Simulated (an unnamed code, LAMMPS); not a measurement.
## Glassy 69P2O5-27MgO-4Sc2O3 (mol %) (145 atoms): a reference run and its variants

Density of this cell: 2.50 g/cm³. The cell holds 145 atoms: 36 P, 7 Mg, 2 Sc and 100 O. Its edges and angles: a = 12.550 Å, b = 12.550 Å, c = 12.550 Å, α = 90.0°, β = 90.0°, γ = 90.0°. 145 atoms (36 P, 7 Mg, 2 Sc, 100 O) placed at random at 2.46 g/cm³, melted at 4000 K for 10 ps at fixed volume with the Morse and Coulomb pair potential with partial charges (Pedone, Malavasi, Menziani, Cormack and Segre, J. Phys. Chem. B 110, 11780 (2006)). Quenched from 4000 K to 300 K at 25 K/ps and fixed volume, held 10 ps at zero pressure.

Geometry: as in the input.

Reference run: Kohn-Sham DFT, PBE, PAW (set soft_2), plane waves (unnamed code), cutoff 420 eV, Γ point, fixed occupations.

* r.m.s. force component: 1.489 eV/Å
* pressure: 1.144 GPa
* gap (highest filled to lowest empty level): 1.076 eV
* SCF cycles: 11
* time: 12 s on 8 threads of AMD EPYC 9R45, shared host

Q: Estimate how much each variant changes the results, and its time and memory.
- support functions medium
- own harder PAW set (930 eV)
- support functions low
- r2SCAN+rVV10 (500 eV)
- cutoff 300 eV
- cutoff 350 eV
- basis.ecutrho_ratio = 12

Each row is set against the plane-wave reference (Kohn-Sham DFT, PBE, PAW (set soft_2), plane waves; r.m.s. force component 1.49 eV/Å). Energies are set beside the reference only for runs with its functional, potentials and electron count. The program adds a Pulay correction for the finite basis to its stress, so pressure follows the cutoff otherwise than in a code without one. Times are for 8 threads of AMD EPYC 9R45, shared host. The reference's time includes grids, which some other runs skip.

```csv
run,"Δ force, r.m.s. (meV/Å)",share of r.m.s. force (%),Δ energy (meV/atom),Δ pressure (GPa),Δ gap (eV),cycles,time,host memory (GiB)
reference,-,-,-,-,-,11,12 s,3.3
support functions medium,0.862,0.0579,-5.66,0.0191,-6.0e-4,15,56 s,4.6
own harder PAW set (930 eV),8.14,0.547,-,-0.0174,-0.01,15,49 s,9.8
support functions low,1.06,0.0714,-5.65,0.02,-3.0e-4,13,50 s,4.6
r2SCAN+rVV10 (500 eV),220,14.8,-,-6.08,0.678,11,75 s,8.1
cutoff 300 eV,51.9,3.49,309,0.465,-0.0183,11,7.4 s,2.2
cutoff 350 eV,7.53,0.506,59.5,-0.0932,-0.0057,11,9.3 s,2.6
basis.ecutrho_ratio = 12,0.003,2.0e-4,-0.005,0,0,11,14 s,5.7
```

Among the changes of functional, dispersion, potentials or spin set against this reference, r2SCAN+rVV10 (500 eV) moves the forces most, by 220 meV/Å r.m.s. (15 %). Among numerical settings the force difference runs from 0.003 meV/Å (basis.ecutrho_ratio = 12) to 52 meV/Å (cutoff 300 eV). At 145 atoms the fastest of the runs at a preset level, support functions low, takes roughly 4.4 times the time of plane waves (whose run also made extra analyses, so the like-for-like ratio is larger), in 13 SCF cycles against 11. Differences between support functions and plane waves include what basis error the plane-wave run still has. 

[Logs are printed without paths, hosts, clocks, repeated set-up lines and the standing remarks that a program may print on its own settings, such as how far it seeks lower states.]

[Hosts, paths, dates, database ids (printed as entryN), source tags and the programs' standing remarks are cut or masked in the printed files.]
